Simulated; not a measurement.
# Monolayer T-MnO2: surface electronic structure, part 2 of 2

How far below the vacuum do the levels of monolayer T-MnO2 lie, and where along the normal do they sit?

DFT, LDA+U, plane-wave PAW, default files, scalar-relativistic.

So far. Step 2 (The crystal that the slab is cut from): At this lattice the functional leaves a pressure of -3.5 GPa, which narrows the bands against the functional's own equilibrium.

### 4. Bands by layer (continued)

The DOS has structure finer than the step of the table below, so its rows give means over 1 eV, whole bins alone (the curve runs from -20.3 to 10.1 eV). Peaks (eV: height): total -16.5: 5.42, -4.2: 4.59, -3.8: 4.08, 3.5: 4.14; O 2p -4.2: 2.38, -1.9: 2.40, -1.0: 2.75, -0.4: 3.17; Mn 3d -4.2: 2.02, -3.8: 1.57, 3.5: 3.15, 5.1: 2.14; O 2s -16.5: 4.82; Mn 4p* 8.6: 0.611, 9.2: 0.904, 9.6: 1.16.

* holds the states left over by the projection beside any projected weight of its own. Table of DOS by E, zero at the valence-band maximum; means over each step; values in states/eV/cell:

| E (eV) | total | O 2p | Mn 3d | O 2s | Mn 4p* | Mn 4s |
| --- | --- | --- | --- | --- | --- | --- |
| -19 | 0.0330 | 0.00110 | 5.2e-4 | 0.0200 | 3.4e-5 | 0.0113 |
| -18 | 0.619 | 0.0218 | 0.00894 | 0.426 | 0.00372 | 0.158 |
| -17 | 2.14 | 0.0452 | 0.164 | 1.82 | 0.0151 | 0.0924 |
| -16 | 1.21 | 0.00639 | 0.0924 | 1.10 | 0.00650 | 6.9e-4 |
| -15 | 0 | 0 | 0 | 0 | 0 | 0 |
| -14 | 0 | 0 | 0 | 0 | 0 | 0 |
| -13 | 0 | 0 | 0 | 0 | 0 | 0 |
| -12 | 0 | 0 | 0 | 0 | 0 | 0 |
| -11 | 0 | 0 | 0 | 0 | 0 | 0 |
| -10 | 0 | 0 | 0 | 0 | 0 | 0 |
| -9 | 0 | 0 | 0 | 0 | 0 | 0 |
| -8 | 3.8e-5 | 1.5e-5 | 2.1e-5 | 0 | 0 | 1.1e-6 |
| -7 | 0.437 | 0.167 | 0.254 | 0.00633 | 0.00255 | 0.00722 |
| -6 | 1.08 | 0.400 | 0.650 | 0.0161 | 0.00743 | 0.00445 |
| -5 | 1.75 | 0.910 | 0.770 | 0.0232 | 0.0118 | 0.0301 |
| -4 | 3.51 | 1.95 | 1.42 | 0.0690 | 0.0346 | 0.0423 |
| -3 | 1.68 | 0.999 | 0.609 | 0.0374 | 0.0160 | 0.0152 |
| -2 | 2.57 | 1.82 | 0.633 | 0.0531 | 0.0314 | 0.0339 |
| -1 | 2.52 | 2.03 | 0.408 | 0.0424 | 0.0339 | 0.00929 |
| 0 | 1.46 | 1.24 | 0.193 | 0.00782 | 0.0160 | 0.00116 |
| 1 | 0 | 0 | 0 | 0 | 0 | 0 |
| 2 | 0.179 | 0.0820 | 0.0831 | 0.0107 | 0.00287 | 2.3e-4 |
| 3 | 3.18 | 1.04 | 2.04 | 0.0627 | 0.0281 | 0.00825 |
| 4 | 1.65 | 0.269 | 1.36 | 0.00215 | 0.00996 | 0.00424 |
| 5 | 1.81 | 0.566 | 1.15 | 0.0726 | 0.0228 | 0.00158 |
| 6 | 0.190 | 0.0752 | 0.113 | 4.5e-4 | 0.00112 | 5.1e-5 |
| 7 | 1.2e-4 | 0 | 0 | 2.5e-5 | 4.8e-5 | 4.8e-5 |
| 8 | 0.202 | 0.00418 | 2.2e-4 | 0.0252 | 0.115 | 0.0572 |
| 9 | 0.747 | 0.0111 | 0.00169 | 0.0310 | 0.608 | 0.0947 |

Sums over each group's atoms; a table of it gives point samples, which can step over narrow peaks. Table of DOS of the group by E, zero at the valence-band maximum; values in states/eV:

| E (eV) | layer 2: Mn 3d | layer 1: O 2p | layer 3: O 2p | layer 2: Mn 4s | layer 1: O 2s | layer 3: O 2s |
| --- | --- | --- | --- | --- | --- | --- |
| -20 | 0 | 0 | 0 | 0 | 0 | 0 |
| -19 | 0 | 2.1e-6 | 2.1e-6 | 4.5e-5 | 3.8e-5 | 3.8e-5 |
| -18 | 0.00789 | 0.0110 | 0.0110 | 0.165 | 0.211 | 0.211 |
| -17 | 0.128 | 0.0226 | 0.0226 | 0.112 | 0.717 | 0.717 |
| -16 | 0.0118 | 1.3e-4 | 1.3e-4 | 1.2e-5 | 0.172 | 0.172 |
| -15 | 0 | 0 | 0 | 0 | 0 | 0 |
| -14 | 0 | 0 | 0 | 0 | 0 | 0 |
| -13 | 0 | 0 | 0 | 0 | 0 | 0 |
| -12 | 0 | 0 | 0 | 0 | 0 | 0 |
| -11 | 0 | 0 | 0 | 0 | 0 | 0 |
| -10 | 0 | 0 | 0 | 0 | 0 | 0 |
| -9 | 0 | 0 | 0 | 0 | 0 | 0 |
| -8 | 0 | 0 | 0 | 0 | 0 | 0 |
| -7 | 0.283 | 0.0960 | 0.0960 | 0.0109 | 0.00362 | 0.00362 |
| -6 | 0.629 | 0.190 | 0.190 | 0.00333 | 0.00847 | 0.00847 |
| -5 | 0.873 | 0.479 | 0.479 | 0.0328 | 0.0101 | 0.0101 |
| -4 | 1.32 | 1.03 | 1.03 | 0.0459 | 0.0338 | 0.0338 |
| -3 | 0.468 | 0.352 | 0.352 | 0.0115 | 0.0141 | 0.0141 |
| -2 | 0.708 | 1.08 | 1.08 | 0.0306 | 0.0353 | 0.0353 |
| -1 | 0.467 | 1.21 | 1.21 | 0.00850 | 0.0255 | 0.0255 |
| 0 | 0.218 | 0.542 | 0.542 | 8.3e-4 | 0.00317 | 0.00317 |
| 1 | 0 | 0 | 0 | 0 | 0 | 0 |
| 2 | 0.00203 | 9.4e-4 | 9.4e-4 | 8.7e-6 | 1.3e-4 | 1.3e-4 |
| 3 | 2.25 | 0.506 | 0.506 | 0.0127 | 0.0343 | 0.0343 |
| 4 | 1.15 | 0.106 | 0.106 | 0.00370 | 8.4e-4 | 8.4e-4 |
| 5 | 1.67 | 0.376 | 0.376 | 0.00216 | 0.0684 | 0.0684 |
| 6 | 8.3e-4 | 3.0e-4 | 3.0e-4 | 0 | 0 | 0 |
| 7 | 0 | 0 | 0 | 0 | 0 | 0 |
| 8 | 1.5e-4 | 0.00225 | 0.00225 | 0.0775 | 0.0182 | 0.0182 |
| 9 | 0.00195 | 0.00489 | 0.00489 | 0.0789 | 0.0128 | 0.0128 |

Simulated valence spectra by photon energy, shown to 13 eV, since a deeper line would dwarf them at some energies; the 100 % can be that line's tail at the edge; this run's widths, added to any smearing of the DOS itself: Gaussian 0.1 eV, Lorentzian 0.2 eV plus 0.08 an eV of depth. The intensity by binding energy, zero at the valence-band maximum; values in % of the maximum within 13 eV:

| binding energy (eV) | 60 eV | 150 eV | 1486.7 eV | 9251.7 eV |
| --- | --- | --- | --- | --- |
| -1.0 | 3.62 | 3.07 | 3.20 | 4.22 |
| -0.5 | 7.30 | 5.92 | 5.61 | 6.21 |
| 0.0 | 47.6 | 36.4 | 30.2 | 23.0 |
| 0.5 | 91.9 | 68.5 | 56.6 | 46.5 |
| 1.0 | 86.8 | 67.6 | 60.8 | 62.0 |
| 1.5 | 66.1 | 55.0 | 53.2 | 63.8 |
| 2.0 | 85.3 | 73.4 | 71.3 | 83.0 |
| 2.5 | 69.8 | 62.7 | 60.3 | 65.2 |
| 3.0 | 57.4 | 55.8 | 55.9 | 57.3 |
| 3.5 | 87.9 | 88.0 | 89.3 | 90.1 |
| 4.0 | 99.9 | 99.9 | 99.5 | 99.4 |
| 4.5 | 82.1 | 82.9 | 81.7 | 79.7 |
| 5.0 | 58.3 | 60.9 | 60.5 | 58.5 |
| 5.5 | 43.7 | 48.0 | 48.6 | 44.2 |
| 6.0 | 35.4 | 40.5 | 41.4 | 34.5 |
| 6.5 | 28.5 | 33.0 | 34.0 | 29.3 |
| 7.0 | 17.1 | 19.7 | 21.0 | 21.7 |
| 7.5 | 7.86 | 8.95 | 10.5 | 13.7 |
| 8.0 | 4.23 | 4.80 | 6.48 | 10.9 |
| 8.5 | 2.85 | 3.26 | 5.15 | 10.4 |
| 9.0 | 2.16 | 2.50 | 4.66 | 10.8 |
| 9.5 | 1.75 | 2.09 | 4.55 | 11.7 |
| 10.0 | 1.51 | 1.85 | 4.69 | 13.0 |
| 10.5 | 1.36 | 1.73 | 5.05 | 14.7 |
| 11.0 | 1.27 | 1.70 | 5.61 | 17.1 |
| 11.5 | 1.25 | 1.74 | 6.43 | 20.2 |
| 12.0 | 1.28 | 1.87 | 7.58 | 24.3 |
| 12.5 | 1.37 | 2.09 | 9.21 | 30.0 |

Maxima picked by a test of local sharpness, so broad peaks and shoulders can be missing; peaks within 0.45 eV of a curve's cut are left out. Valence peaks, by row:

| photon energy (eV) | binding energy (eV) | height (% of the maximum within 13 eV) | main shell | its share (%) |
| --- | --- | --- | --- | --- |
| 60 | 16.61 | 21.67 | O 2s | 78.68 |
| 60 | 3.956 | 100 | O 2p | 55.82 |
| 60 | 2.006 | 85.84 | O 2p | 71.14 |
| 60 | 1.006 | 87.3 | O 2p | 80.04 |
| 60 | 0.4057 | 94.37 | O 2p | 84.68 |
| 150 | 16.61 | 39.62 | O 2s | 84.26 |
| 150 | 4.106 | 100 | Mn 3d | 65.46 |
| 150 | 2.006 | 73.86 | O 2p | 49.07 |
| 150 | 1.056 | 68.11 | O 2p | 60.63 |
| 150 | 0.4557 | 69.55 | O 2p | 67.58 |
| 1487 | 16.61 | 217.5 | O 2s | 96.06 |
| 1487 | 3.856 | 100 | Mn 3d | 64.32 |
| 1487 | 2.006 | 71.69 | Mn 3d | 49.6 |
| 1487 | 1.056 | 61.72 | O 2p | 42.18 |
| 1487 | 0.4557 | 56.94 | O 2p | 52.04 |
| 9252 | 16.61 | 730.5 | O 2s | 95.81 |
| 9252 | 3.906 | 100 | O 2s | 41.29 |
| 9252 | 1.956 | 83.45 | O 2s | 44.96 |
| 9252 | 1.156 | 65.18 | O 2s | 49.81 |

From the valence-band maximum. Planar mean, electrostatic potential against z:

| z (Å) | planar mean, electrostatic potential (eV) |
| --- | --- |
| 0 | 8.71 |
| 1 | 8.71 |
| 2 | 8.71 |
| 3 | 8.71 |
| 4 | 8.71 |
| 5 | 8.71 |
| 6 | 8.60 |
| 7 | 2.97 |
| 8 | -12.5 |
| 9 | -11.6 |
| 10 | 5.08 |
| 11 | 8.64 |
| 12 | 8.71 |
| 13 | 8.71 |
| 14 | 8.71 |
| 15 | 8.71 |
| 16 | 8.71 |

The intensity has structure finer than the step of the table below, so its rows give means over 1 eV, whole bins alone (the curve runs from -20.3 to 1.47 eV). Peaks (eV: height): O K -3.9: 69.8, -2.0: 76.0, -0.4: 99.7; O K, E along x -4.0: 84.1, -2.0: 79.5; O K, E along y -4.0: 84.1, -2.0: 79.5; O K, E along z -2.1: 69.7, -0.3: 167; Mn L-alpha -4.0: 99.9.

Shapes are the site's partial DOS without matrix elements, which overweights lines from ligand s bands. The intensity by emission energy less the core level's binding energy, zero at the valence-band maximum; means over each step; values in % of the unpolarised maximum:

| emission energy less the core level's binding energy (eV) | O K | O K, E along x | O K, E along y | O K, E along z | Mn L-alpha |
| --- | --- | --- | --- | --- | --- |
| -19 | 0.367 | 0.182 | 0.182 | 0.737 | 1.37 |
| -18 | 0.742 | 0.325 | 0.325 | 1.58 | 3.11 |
| -17 | 1.01 | 0.455 | 0.455 | 2.12 | 7.11 |
| -16 | 0.650 | 0.334 | 0.334 | 1.28 | 6.15 |
| -15 | 0.348 | 0.256 | 0.256 | 0.534 | 2.44 |
| -14 | 0.295 | 0.268 | 0.268 | 0.350 | 1.35 |
| -13 | 0.315 | 0.317 | 0.317 | 0.313 | 1.09 |
| -12 | 0.376 | 0.398 | 0.398 | 0.334 | 1.11 |
| -11 | 0.485 | 0.527 | 0.527 | 0.400 | 1.33 |
| -10 | 0.676 | 0.749 | 0.749 | 0.531 | 1.83 |
| -9 | 1.06 | 1.19 | 1.19 | 0.802 | 2.98 |
| -8 | 2.25 | 2.56 | 2.56 | 1.62 | 6.82 |
| -7 | 8.35 | 9.51 | 9.51 | 6.02 | 25.1 |
| -6 | 17.8 | 19.8 | 19.8 | 13.7 | 49.3 |
| -5 | 37.5 | 45.3 | 45.3 | 21.9 | 68.3 |
| -4 | 65.7 | 78.5 | 78.5 | 40.1 | 95.8 |
| -3 | 47.9 | 54.5 | 54.5 | 34.6 | 62.4 |
| -2 | 68.1 | 71.6 | 71.6 | 61.0 | 51.7 |
| -1 | 80.8 | 62.1 | 62.1 | 118 | 37.6 |
| 0 | 50.6 | 30.5 | 30.5 | 90.8 | 19.6 |

The broadened DOS, unweighted empty DOS by E, zero at the valence-band maximum; read off at these points:

| E (eV) | broadened DOS, unweighted empty DOS (states/eV/cell) |
| --- | --- |
| -0.93 | 0 |
| -0.63 | 0 |
| -0.33 | 0 |
| -0.13 | 0 |
| -0.03 | 0 |
| 0.17 | 0 |
| 0.47 | 0 |
| 0.77 | 0 |
| 1.07 | 0 |
| 1.27 | 0 |
| 1.57 | 3.7e-4 |
| 1.87 | 0.0206 |
| 2.17 | 0.278 |
| 2.47 | 1.24 |
| 2.77 | 2.61 |
| 2.97 | 3.23 |
| 3.27 | 3.69 |
| 3.37 | 3.69 |
| 3.57 | 3.35 |
| 3.87 | 2.10 |
| 4.17 | 0.918 |
| 4.37 | 0.536 |
| 4.67 | 1.00 |
| 4.97 | 2.17 |
| 5.07 | 2.33 |
| 5.27 | 2.11 |
| 5.57 | 1.06 |
| 5.77 | 0.416 |
| 6.07 | 0.0372 |
| 6.37 | 8.1e-4 |
| 6.67 | 4.1e-6 |
| 6.97 | 6.7e-5 |
| 7.27 | 0.00312 |
| 7.47 | 0.0195 |
| 7.77 | 0.110 |
| 8.07 | 0.222 |
| 8.37 | 0.399 |
| 8.67 | 0.552 |
| 8.87 | 0.646 |
| 9.17 | 0.867 |
| 9.47 | 0.933 |

Recipe: projected DOS times atomic cross section and asymmetry factor (unpolarised light, 54.7° from the beam), occupied states only, Fermi edge at 300 K, a Lorentzian width of 0.2 eV growing by 0.08 eV per eV of binding energy, and a resolution of 0.1 eV. Each atom is damped by exp[−depth/(λ cos θ)], θ = 75° from the normal, λ from the universal curve. Curves are cut 10 eV under the photon energy, above any shell that the free atom's threshold puts out of reach, or at the lower edge of the window: 20.4 eV at 60 eV, 20.4 eV at 150 eV, 20.4 eV at 1486.7 eV and 20.4 eV at 9251.7 eV. A star in tables and legends marks shells that hold the states left over by the projection (0.6 % of the filled ones), a stand-in for orbitals that the files don't project on. Matrix elements of the solid and inelastic losses aren't modelled, nor non-dipole terms, which matter above 3 keV.

Share of each shell in the spectrum's area (%), by photon energy:

| shell | 60 eV | 150 eV | 1486.7 eV | 9251.7 eV |
| --- | --- | --- | --- | --- |
| O 2s | 9.5 | 18.0 | 60.4 | 83.5 |
| O 2p | 56.4 | 32.4 | 10.9 | 2.5 |
| Mn 4s | 0.1 | 0.2 | 2.1 | 9.7 |
| Mn 3d | 34.0 | 49.3 | 26.3 | 4.1 |

Regions along c: top from 9.9 to 13.4 Å, middle from 7.2 to 9.6 Å.

States with weight above 0.08 nearest the zero at K of the zone, within the window kept, -6.8 to 5.1 eV (levels that the program groups as degenerate share a row):

| E (eV) | weight, total | weight, top | weight, middle | spin |
| --- | --- | --- | --- | --- |
| -3.99 | 1.00 | 0.03 | 0.84 | down |
| -3.27 | 1.00 | 0.00 | 0.98 | up |
| -3.15 | 2.00 | 0.08 | 1.62 | up |
| -2.02 | 1.00 | 0.04 | 0.80 | up |
| -1.97 | 1.00 | 0.04 | 0.80 | down |
| -1.83 | 2.00 | 0.17 | 1.27 | down |
| -0.79 | 2.00 | 0.10 | 1.55 | up |
| 2.76 | 2.00 | 0.06 | 1.75 | up |
| 3.16 | 1.00 | 0.01 | 0.96 | down |
| 3.76 | 2.00 | 0.03 | 1.90 | down |

States with weight above 0.08 nearest the zero at Γ of the zone, within the window kept, -6.8 to 5.1 eV (levels that the program groups as degenerate share a row):

| E (eV) | weight, total | weight, top | weight, middle | spin |
| --- | --- | --- | --- | --- |
| -4.10 | 2.00 | 0.02 | 1.84 | down |
| -4.03 | 1.00 | 0.10 | 0.59 | down |
| -3.35 | 2.00 | 0.01 | 1.96 | up |
| -0.94 | 1.00 | 0.12 | 0.58 | down |
| -0.90 | 1.00 | 0.12 | 0.58 | up |
| -0.53 | 2.00 | 0.04 | 1.70 | down |
| -0.47 | 2.00 | 0.04 | 1.70 | up |
| -0.14 | 1.00 | 0.07 | 0.73 | up |
| 2.74 | 2.00 | 0.00 | 1.98 | down |
| 3.64 | 2.00 | 0.03 | 1.80 | up |

States with weight above 0.08 nearest the zero at M of the zone, within the window kept, -6.8 to 5.1 eV (levels that the program groups as degenerate share a row):

| E (eV) | weight, total | weight, top | weight, middle | spin |
| --- | --- | --- | --- | --- |
| -2.85 | 1.00 | 0.00 | 0.99 | up |
| -2.27 | 1.00 | 0.02 | 0.91 | up |
| -2.09 | 1.00 | 0.08 | 0.65 | down |
| -2.04 | 1.00 | 0.02 | 0.86 | up |
| -2.01 | 1.00 | 0.02 | 0.86 | down |
| -1.13 | 1.00 | 0.09 | 0.61 | up |
| -1.12 | 1.00 | 0.09 | 0.61 | down |
| -1.11 | 1.00 | 0.04 | 0.80 | up |
| 2.84 | 1.00 | 0.04 | 0.87 | up |
| 2.95 | 1.00 | 0.02 | 0.91 | down |

The largest force component on a free atom is 0.029 eV/Å, so the atoms are at rest for these settings too.

### 5. Summary of results

- ionisation potential: 8.71 eV
- electron affinity (Kohn–Sham): 6.37 eV

In words: The valence top of monolayer T-MnO2 lies 8.71 eV below the vacuum and the lowest empty level 6.37 eV. The gap on the path is indirect, from a point between K and Γ to a point between Γ and M. The scalar-relativistic gap is 0.51 eV wider than in the crystal as given, the usual direction, since the bands that disperse along the stacking narrow in few sheets; relaxation of the sheet may add to it. At 1486.7 eV the valence spectrum has its highest listed peaks within 13 eV at 0.5 eV (O 2p), 1.1 eV (mixed, O 2p leading), 2.0 eV (mixed, Mn 3d leading) and 3.9 eV (Mn 3d), and the deeper O 2s line at 16.6 eV is higher still. The shell named is the one with most of the intensity, cross sections included, not always the one with most states there. In the main run, from 1486.7 eV towards hard X-rays the O 2s share grows by 23 points, as its cross section falls more slowly with photon energy than those of the shells it gains on. The state is magnetic, reached from one typed start. The structure comes from a computed Materials Project entry, not from a measurement. Where the k-mesh misses a band edge that the path finds, ionisation potential and affinity are moved to the path's edges (step: bands). The metal moments are parallel here, while many such compounds order antiferromagnetically, which changes gaps and band edges. The affinity uses the Kohn–Sham gap, which is too small, so the true affinity is lower and the true ionisation potential usually higher.

Measured cost of the runs behind these results (MnO2, 3 atoms, cutoff 420 eV), all on 2 threads of Arm Neoverse V2, shared host:

| run | level | k-mesh | dense mesh | wall time |
| --- | --- | --- | --- | --- |
| SCF, fields at the nuclei and DOS | LDA+U, spin-polarised | 12×12×6 | 18×18×10 | 18 s |
| cell relaxation | LDA+U+D3(BJ), spin-polarised | 12×12×1 | – | 21 s |
| SCF, states at listed k-points, fields at the nuclei and DOS | LDA+U, spin-polarised | 12×12×1 | – | 13 s |

[Hosts, paths, dates, database ids (printed as entryN), source tags and the programs' standing remarks are cut or masked in the printed files.]

[Maps of the electrostatic potential energy from the program leave out the sawtooth potential of an applied field or a dipole correction, so their vacuum need not be flat; work functions include it.]
